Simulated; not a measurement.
# What other settings do to the phonons of TlCl (Pm-3m), part 2 of 3

Which inputs matter for the phonons of TlCl (Pm-3m), and which break the run?

DFT LDA, scalar-relativistic, plane waves, PAW; PAW set soft_1.

So far, highest frequency on the path or at a solved wavevector (cm⁻¹): step 3 (the dispersion) 177.

The database entry behind the starting cell differs from later determinations by our own check (0.1 to 0.3 % short, probably kX units), so it need not match the best structure at ambient conditions.

**5. Test: Gaussian smearing 0.01 eV**

The change under test: Gaussian smearing 0.01 eV. Smearing changes how the states near the Fermi level or the gap screen a displacement. Against the base run the input also has a 2×2×2 q mesh and no typed dielectric and Born tensors.

This step: DFT LDA, scalar-relativistic, plane waves, PAW; PAW set soft_1.

File input.yaml:

```yaml
crystal:
  lattice:
    - [3.6940908888, 0.0, 0.0]
    - [0.0, 3.6940908888, 0.0]
    - [0.0, 0.0, 3.6940908888]
  atoms:
    - { symbol: Tl, position: [0.0, 0.0, 0.0] }
    - { symbol: Cl, position: [0.5, 0.5, 0.5] }
kpoints:
  mp_grid: { grid: [12, 12, 12] }
hamiltonian:
  xc: lda
  pseudopotentials: { kind: paw, paw: { folder: soft_1 }, xc_functional: pbe }
scf:
  occupations: { method: gaussian, width: 0.01 }
output:
  eigenvalues: true
phonons:
  method: dfpt
  qmesh: [2, 2, 2]
  temperatures: { t_max: 1000, t_step: 50 }
  qpath:
    path:
      - [[0.0, 0.0, 0.0], [0.0, 0.5, 0.0], [0.5, 0.5, 0.0], [0.0, 0.0, 0.0], [0.5, 0.5, 0.5], [0.0, 0.5, 0.0]]
      - [[0.5, 0.5, 0.5], [0.5, 0.5, 0.0]]
    npoints: 10
```

The run is started by

```sh
$ dft run input.yaml --threads 4 --pin off --max-ram 10240MiB --backend cpu --events-out ev --progress --plain --runs-dir out
```

Numbers of over 12 decimals in the logs are rounded to 6 here.

What it wrote:

```text
[...]
Crystal: 2 atoms, lattice volume = 50.411 Å³
Basis set: ecut = 420 eV, 1021 PW (Γ), exchange–correlation on 50×50×50 points (8 copies of the dense FFT grid, shifted against one another)
Bands: 14, of which v1, the nominal top of the filled ones, is band 10 counted from 1 (9 counted from 0)
Symmetry: 48 space group operations
k-points: 84 of 1728
[...]
SCF iter   1: F=—  HF=-12194.737414 eV  |F-HF|=—  |Δ(HF+E_count)|=         —  Δρ=4.49e-2  dr2=1.98e0  ethr=3.10e-3  ⟨swp⟩=6.6  Hψ=7183  notcnv=0
[...]
SCF iter   8: F=-12194.063581 eV  HF=-12194.063581 eV  |F-HF|=3.64e-12  |Δ(HF+E_count)|=  1.64e-11  Δρ=2.55e-8  dr2=2.80e-13  ethr=1.00e-12  ⟨swp⟩=6.6  Hψ=5775  notcnv=0
SCF 1 converged in 8 iterations: F = -12194.063581 eV  dr2 = 2.80e-13
[...]
iter 1 solved again at ethr=1.97e-7 eV; its pass at ethr=3.10e-3 eV (dr2=3.94e-5 eV) is discarded
SCF iter   1: F=—  HF=-12194.063582 eV  |F-HF|=—  |Δ(HF+E_count)|=         —  Δρ=6.61e-7  dr2=1.82e-10  ethr=1.97e-7  ⟨swp⟩=3.3  Hψ=11058  notcnv=0
eigensolver tolerance schedule: the retry pair's looser diagonalisation over-reported the residual by 216688.17 of it (diagonalisation noise at an unbounded share of the residual, at the tolerance the schedule requests for it); recorded, not acted on — ethr = c·dr2/N_el stays at c = 1.0e-1
[...]
SCF iter   2: F=—  HF=-12194.063581 eV  |F-HF|=—  |Δ(HF+E_count)|=   6.50e-7  Δρ=6.57e-7  dr2=2.38e-10  ethr=1.00e-12  ⟨swp⟩=3.9  Hψ=3267  notcnv=0
[...]
SCF iter   5: F=-12194.063581 eV  HF=-12194.063581 eV  |F-HF|=7.28e-12  |Δ(HF+E_count)|=  5.46e-12  Δρ=1.36e-7  dr2=7.68e-12  ethr=1.00e-12  ⟨swp⟩=1.0  Hψ=2688  notcnv=0
SCF 2 converged in 5 iterations: F = -12194.063581 eV  dr2 = 7.68e-12
k-points: 196 of 1728 (irreducible under 8 space group operations, time reversal used)
[...]
SCF iter   3: F=-12194.063581 eV  HF=-12194.063581 eV  |F-HF|=5.28e-11  |Δ(HF+E_count)|=  7.09e-11  Δρ=3.52e-7  dr2=5.86e-11  ethr=1.00e-12  ⟨swp⟩=4.9  Hψ=12951  notcnv=0
SCF 3 converged in 3 iterations: F = -12194.063581 eV  dr2 = 5.86e-11
[...]
Bands: 11, of which v1, the nominal top of the filled ones, is band 10 counted from 1 (9 counted from 0)
k-points: 56 of 1728
[...]
Eigensolver: Dense (56 Hₖ)
SCF iter   1: F=—  HF=-12194.062319 eV  |F-HF|=—  |Δ(HF+E_count)|=         —  Δρ=7.48e-5  dr2=3.88e-7  ethr=1.00e-1
[...]
SCF iter   2: F=-12194.062319 eV  HF=-12194.062319 eV  |F-HF|=9.77e-8  |Δ(HF+E_count)|=   2.83e-7  Δρ=3.67e-5  dr2=9.42e-8  ethr=1.94e-9
SCF 1 converged in 2 iterations: F = -12194.062319 eV  dr2 = 9.42e-8
[...]
WARN: eigensolver did not converge in 4 slots of this pass, the one above among them; of largest residual over every band (k=81): 1 band(s) unlocked (lowest unlocked band 13, counted from 0; max residual 6.31e-4 eV among the unlocked bands, 6.31e-4 eV over every band); of lowest unlocked band (k=76): band 13
[...]
SCF converged after 8 iterations
Free energy (F): -12194.063581 eV
[...]
Internal energy: -12194.063581 eV  (E = F + TS)
E sigma→0 (E₀):  -12194.063581 eV
Fermi energy:    7.412593 eV
[...]
--- Band table (eV; the first three rows and the last of 84) ---
  k-point 0: bands = [... 6 lower, 1.6211, 4.5515, 4.5515, 4.5515, 13.9059, 13.9059, 14.7007, 14.7007]
  k-point 1: bands = [... 6 lower, 1.5127, 4.5872, 4.5872, 4.6393, 13.3276, 13.9430, 14.5759, 14.5759]
  k-point 2: bands = [... 6 lower, 1.2368, 4.6868, 4.6868, 4.8832, 12.2009, 14.0502, 14.2412, 14.2412]
  k-point 83: bands = [... 6 lower, 4.0340, 4.0340, 4.0340, 4.4174, 8.4804, 8.4804, 8.4804, 19.8525]
[...]
ASR residual: 1.323e-5 → 0.000e0 eV/Å²; symmetrization residual: 5.166e-7 eV/Å²
  ASR residual per site (eV/Å²): 1.32e-5 1.01e-5
  Γ frequencies (cm⁻¹): 0.00 0.00 0.00 64.07 64.07 64.07
  Unit cell's response to a homogeneous field: 3 representative field directions (Σ response iterations 15)
  ε∞ (high-frequency dielectric tensor):
        6.328630    -0.000000     0.000000
       -0.000000     6.328630     0.000000
        0.000000     0.000000     6.328630
  ε⁰ (static dielectric tensor): not given — the deck does not say what the cell's rigid motions are, and on a molecule in a box or a wire the rigid rotations would enter the sum over the modes at Γ. For a crystal or a slab, whose only rigid motions are the translations, set phonons.rigid_motions: translations.
  Born effective charges Z* (e; rows j = field, columns β = displacement):
    site 0:
         2.17206   -0.00000    0.00000
         0.00000    2.17206   -0.00000
         0.00000    0.00000    2.17206
    site 1:
        -2.17206    0.00000    0.00000
        -0.00000   -2.17206    0.00000
         0.00000   -0.00000   -2.17206
  Z* charge neutrality: 1.980e-3 e pre-enforcement
  solved inside a basis spanned on the 12×12×12 k-mesh, on 12×12×12 k-points, its susceptibility summed on 16×16×16: ε∞ is read to err by 2.2e-2, Z* by 1.5e-2 e; Z* is corrected for what the basis lacks
  optical modes at Γ without the LO–TO term, one row a degenerate level:
      ω (cm⁻¹)  modes    IR ((D/Å)²/amu)
         64.07      3            10.8087
  optical modes at Γ + LO–TO along q̂ = [1.0000, 0.0000, 0.0000]:
      ω (cm⁻¹)  modes    IR ((D/Å)²/amu)
         64.07      2             7.2058
        167.90      1             3.6029
  optical modes at Γ + LO–TO along q̂ = [0.0000, 1.0000, 0.0000]:
      ω (cm⁻¹)  modes    IR ((D/Å)²/amu)
         64.07      2             7.2058
        167.90      1             3.6029
  optical modes at Γ + LO–TO along q̂ = [0.0000, 0.0000, 1.0000]:
      ω (cm⁻¹)  modes    IR ((D/Å)²/amu)
         64.07      2             7.2058
        167.90      1             3.6029
--- Phonons (arbitrary-q DFPT): 4 irreducible q on the 2×2×2 mesh ---
[...]
interpolated dispersion: 63 rows × 6 modes
[...]
```

Wall time 50 s (4 threads of Arm Neoverse V2, shared host); peak memory 0.93 GiB.

Numbers from this step:

| Item | Value |
| --- | --- |
| sum-rule residual before enforcement | 1.32e-5 eV/Å² |
| miss of the charge sum rule | 0.001980 e |
| estimated error of the dielectric tensor | 0.02163 |
| estimated error of the Born charges | 0.01515 e |
| mean frequency | 77.7 cm⁻¹ |
| Debye temperature (second moment) | 165 K |
| logarithmic mean frequency | 64.1 cm⁻¹ |
| mean high-frequency dielectric constant | 6.329 |
| largest Born charge (third of the trace) | 2.172 e |
| top of the zone-centre spectrum with the field | 167.9 cm⁻¹ |
| zero-point energy per atom | 14.45 meV |

Frequencies (cm⁻¹) solved at each irreducible wavevector; negative means imaginary. Frequencies by wavevector, by row:

| q in reciprocal lattice units | star | mode 1 | mode 2 | mode 3 | mode 4 | mode 5 | mode 6 |
| --- | --- | --- | --- | --- | --- | --- | --- |
| 0 0 0 | 1 | 0 | 0 | 0 | 64.1 | 64.1 | 64.1 |
| 0 0 -0.5 | 3 | 20.8 | 20.8 | 74.4 | 104.6 | 104.6 | 176.6 |
| 0 -0.5 -0.5 | 3 | 12.9 | 42.7 | 42.7 | 86 | 98.6 | 98.6 |
| -0.5 -0.5 -0.5 | 1 | 48.2 | 48.2 | 48.2 | 149.1 | 149.1 | 149.1 |

Without the LO-TO term. Patterns of degenerate modes are one choice out of their space. The modes at Γ (shares of kinetic energy by element, %):

| mode | frequency (cm⁻¹) | symmetry | Tl % | Cl % |
| --- | --- | --- | --- | --- |
| 1 | 0.0 | acoustic | 85 | 15 |
| 2 | 0.0 | acoustic | 85 | 15 |
| 3 | 0.0 | acoustic | 85 | 15 |
| 4 | 64.1 | T1u | 15 | 85 |
| 5 | 64.1 | T1u | 15 | 85 |
| 6 | 64.1 | T1u | 15 | 85 |

With Gaussian smearing 0.01 eV the modes at Γ move by less than 0.1 cm⁻¹. The gap is many times the width, so the smearing changes the occupations by next to nothing.

**6. Test: response accuracy high**

The change under test: response accuracy high. The key sets when the response loops end. Against the base run the input also has a 2×2×2 q mesh and its own field response in place of the typed tensors.

Changes to input.yaml since step 5:

```diff
@@ -14,3 +14,3 @@
 scf:
-  occupations: { method: gaussian, width: 0.01 }
+  occupations: { method: fixed }
 output:
@@ -19,2 +19,4 @@
   method: dfpt
+  dielectric: true
+  rigid_motions: translations
   qmesh: [2, 2, 2]
@@ -26 +28,2 @@
     npoints: 10
+  response_accuracy: high
```

What it wrote:

```text
[...]
Crystal: 2 atoms, lattice volume = 50.411 Å³
Basis set: ecut = 420 eV, 1021 PW (Γ), exchange–correlation on 50×50×50 points (8 copies of the dense FFT grid, shifted against one another)
Bands: 14, of which v1, the nominal top of the filled ones, is band 10 counted from 1 (9 counted from 0)
Symmetry: 48 space group operations
k-points: 196 of 1728 (irreducible under 8 space group operations, time reversal used)
[...]
SCF iter   1: F=—  HF=-12194.737925 eV  |F-HF|=—  |Δ(HF+E_count)|=         —  Δρ=4.48e-2  dr2=1.97e0  ethr=3.10e-3  ⟨swp⟩=4.2  Hψ=13202  notcnv=0  defer=299
[...]
SCF iter   8: F=-12194.063581 eV  HF=-12194.063581 eV  |F-HF|=2.00e-11  |Δ(HF+E_count)|=  9.75e-10  Δρ=1.75e-7  dr2=2.63e-11  ethr=1.00e-12  ⟨swp⟩=9.7  Hψ=20081  notcnv=0
SCF 1 converged in 8 iterations: F = -12194.063581 eV  dr2 = 2.63e-11
[...]
Bands: 11, of which v1, the nominal top of the filled ones, is band 10 counted from 1 (9 counted from 0)
k-points: 56 of 1728
[...]
Eigensolver: Dense (56 Hₖ)
SCF iter   1: F=—  HF=-12194.062319 eV  |F-HF|=—  |Δ(HF+E_count)|=         —  Δρ=7.49e-5  dr2=3.88e-7  ethr=1.00e-1
[...]
SCF iter   2: F=-12194.062319 eV  HF=-12194.062319 eV  |F-HF|=9.80e-8  |Δ(HF+E_count)|=   2.84e-7  Δρ=3.68e-5  dr2=9.45e-8  ethr=1.94e-9
SCF 1 converged in 2 iterations: F = -12194.062319 eV  dr2 = 9.45e-8
[...]
SCF converged after 8 iterations
Free energy (F): -12194.063581 eV
[...]
Internal energy: -12194.063581 eV  (E = F + TS)
E sigma→0 (E₀):  -12194.063581 eV
Fermi energy:    6.624364 eV
[...]
--- Band table (eV; the first three rows and the last of 196) ---
  k-point 0: bands = [... 6 lower, 1.6211, 4.5515, 4.5515, 4.5515, 13.9059, 13.9059, 14.7007, 14.7007]
  k-point 1: bands = [... 6 lower, 1.5127, 4.5872, 4.5872, 4.6393, 13.3276, 13.9430, 14.5759, 14.5759]
  k-point 2: bands = [... 6 lower, 1.2368, 4.6868, 4.6868, 4.8832, 12.2009, 14.0502, 14.2412, 14.2412]
  k-point 195: bands = [... 6 lower, 4.0340, 4.0340, 4.0340, 4.4174, 8.4804, 8.4804, 8.4804, 19.8525]
[...]
ASR residual: 3.901e-5 → 0.000e0 eV/Å²; symmetrization residual: 8.005e-9 eV/Å²
  ASR residual per site (eV/Å²): 3.90e-5 8.55e-6
  Γ frequencies (cm⁻¹): 0.00 0.00 0.00 64.07 64.07 64.07
  ε∞ (high-frequency dielectric tensor):
        6.328627     0.000000     0.000000
        0.000000     6.328627     0.000000
        0.000000     0.000000     6.328627
  ε⁰ (static dielectric tensor: ions relaxed, cell fixed):
       43.461919    -0.000000     0.000000
       -0.000000    43.461919     0.000000
        0.000000     0.000000    43.461919
  ε⁰ − ε∞ (ionic part):
       37.133292    -0.000000     0.000000
       -0.000000    37.133292     0.000000
        0.000000     0.000000    37.133292
[...]
Born effective charges Z* (e; rows j = field, columns β = displacement):
    site 0:
         2.17206    0.00000    0.00000
        -0.00000    2.17206   -0.00000
         0.00000    0.00000    2.17206
    site 1:
        -2.17206   -0.00000    0.00000
         0.00000   -2.17206    0.00000
         0.00000   -0.00000   -2.17206
  Z* charge neutrality: 1.980e-3 e pre-enforcement
  solved inside a basis spanned on kpoints, on 12×12×12 k-points, its susceptibility summed on 16×16×16: ε∞ is read to err by 2.2e-2, Z* by 1.5e-2 e (field_mesh: kpoints solves on kpoints); Z* is corrected for what the basis lacks
  optical modes at Γ without the LO–TO term, one row a degenerate level:
      ω (cm⁻¹)  modes    IR ((D/Å)²/amu)
         64.07      3            10.8087
  optical modes at Γ + LO–TO along q̂ = [1.0000, 0.0000, 0.0000]:
      ω (cm⁻¹)  modes    IR ((D/Å)²/amu)
         64.07      2             7.2058
        167.90      1             3.6029
  optical modes at Γ + LO–TO along q̂ = [0.0000, 1.0000, 0.0000]:
      ω (cm⁻¹)  modes    IR ((D/Å)²/amu)
         64.07      2             7.2058
        167.90      1             3.6029
  optical modes at Γ + LO–TO along q̂ = [0.0000, 0.0000, 1.0000]:
      ω (cm⁻¹)  modes    IR ((D/Å)²/amu)
         64.07      2             7.2058
        167.90      1             3.6029
--- Phonons (arbitrary-q DFPT): 4 irreducible q on the 2×2×2 mesh ---
[...]
interpolated dispersion: 63 rows × 6 modes
[...]
```

The job ended after 54 s (4 threads; peak memory 0.93 GiB).

This step gave:

```
sum-rule residual before enforcement : 3.90e-5 eV/Å²
mean static dielectric constant      : 43.46
```

Frequencies (cm⁻¹) solved at each irreducible wavevector; negative means imaginary. Frequencies by wavevector, by row:

| q in reciprocal lattice units | star | mode 1 | mode 2 | mode 3 | mode 4 | mode 5 | mode 6 |
| --- | --- | --- | --- | --- | --- | --- | --- |
| 0 0 0 | 1 | 0 | 0 | 0 | 64.1 | 64.1 | 64.1 |
| 0 0 -0.5 | 3 | 20.8 | 20.8 | 74.4 | 104.6 | 104.6 | 176.6 |
| 0 -0.5 -0.5 | 3 | 12.9 | 42.7 | 42.7 | 86 | 98.6 | 98.6 |
| -0.5 -0.5 -0.5 | 1 | 48.2 | 48.2 | 48.2 | 149.1 | 149.1 | 149.1 |

Without the LO-TO term. Patterns of degenerate modes are one choice out of their space. The modes at Γ (shares of kinetic energy by element, %):

| mode | frequency (cm⁻¹) | symmetry | Tl % | Cl % |
| --- | --- | --- | --- | --- |
| 1 | 0.0 | acoustic | 85 | 15 |
| 2 | 0.0 | acoustic | 85 | 15 |
| 3 | 0.0 | acoustic | 85 | 15 |
| 4 | 64.1 | T1u | 15 | 85 |
| 5 | 64.1 | T1u | 15 | 85 |
| 6 | 64.1 | T1u | 15 | 85 |

With response accuracy high the modes at Γ move by less than 0.1 cm⁻¹.

The log warns of the k mesh: “the force constants stand on the 12×12×12 k-mesh, whose period is 12.96 times the interband length at k = (0.0000, 0.0000, -0.5000), direct gap 1.576 eV, under 14: take them and everything formed from them as unconverged”.

(Continued in part 3 of 3.)

[Logs are printed without paths, hosts, clocks, repeated set-up lines and the standing remarks that a program may print on its own settings, such as how far it seeks lower states.]

[Hosts, paths, dates, database ids (printed as entryN), source tags and the programs' standing remarks are cut or masked in the printed files.]
